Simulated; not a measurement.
A series of runs on Cs2HgSe2 (Pbam).

```
Cs Hg Se
1.0
     8.18490    0.00000    0.00000
     0.00000   10.33020    0.00000
     0.00000    0.00000    4.71120
Cs Hg Se
4 2 4
Direct
  0.39222 0.83311 0.50000
  0.60778 0.16689 0.50000
  0.89222 0.66689 0.50000
  0.10778 0.33311 0.50000
  0.50000 0.50000 0.00000
  0.00000 0.00000 0.00000
  0.23025 0.59445 0.00000
  0.76975 0.40555 0.00000
  0.73025 0.90555 0.00000
  0.26975 0.09445 0.00000
```

The cell and positions come from the Crystallography Open Database and are kept as given unless a step says otherwise. Spin-orbit coupling is left out unless a run names it.

Gaps on one mesh (2×2×4 mesh, 1043 empty bands, screening to 110 eV, PAW set soft_1 files) as the start is changed. Program: an electronic-structure code.

```
                                  run  exact-exchange fraction  start gap (eV)  G0W0 gap (eV)
                                  PBE                        0           2.004          3.446
PBE with 30 % screened exact exchange                      0.3           3.072          3.968
PBE with 40 % screened exact exchange                      0.4           3.445          4.119
PBE with 60 % screened exact exchange                      0.6           4.210          4.396
```

Fit the last column against the exact-exchange fraction by a straight line and predict the withheld run, PBE with 35 % screened exact exchange (exact-exchange fraction = 0.35). How good is the prediction?

Least squares: the means are x = 0.325 and y = 3.982 eV; Σ(x − x̄)(y − ȳ) = 0.2988 and Σ(x − x̄)² = 0.1875, so the slope is 1.594.

G0W0: 3.464 +1.5936 x eV, with an r.m.s. residual of 0.022 eV. It predicts 4.022 eV; the run gave 4.045 eV, a miss of +0.023 eV, 2 % of the range of the series. The prediction is good.

The start's gap rises by 3.67 eV per unit and the G0W0 gap by 1.59 eV, 43 % of it: G0W0 removes part of the dependence on its start, not all.

Limits: not at the basis limit; no spin-orbit coupling; coarse k mesh.

Measured cost of this study's runs, whether or not they are used above (G0W0, Cs2HgSe2, 10 atoms, k-mesh 2×2×4, cutoff 420 eV, 1043 empty bands, screening cutoff 110 eV, contour deformation), all on 1 × NVIDIA H100 80GB HBM3 (shared by up to 6 runs) with 2 threads of AMD EPYC 7R13 (Zen 3), shared host:

| level | runs | wall time |
| --- | --- | --- |
| PBE | 1 | 5.4 min |
| PBE-type hybrid | 4 | 7 to 11 min each |

[Paths, hosts, dates, memory and timing lines, banners, echoed tables and standing remarks are left out of the program output.]

[Logs are printed without paths, hosts, clocks, repeated set-up lines and the standing remarks that a program may print on its own settings, such as how far it seeks lower states.]

[Runs of the session that timed out or met a known fault of the program may be left out.]

[Cells called generated may have been cut or substituted from an entry of the Crystallography Open Database or the Materials Project.]

[Hosts, paths, dates, database ids (printed as entryN), source tags and the programs' standing remarks are cut or masked in the printed files.]
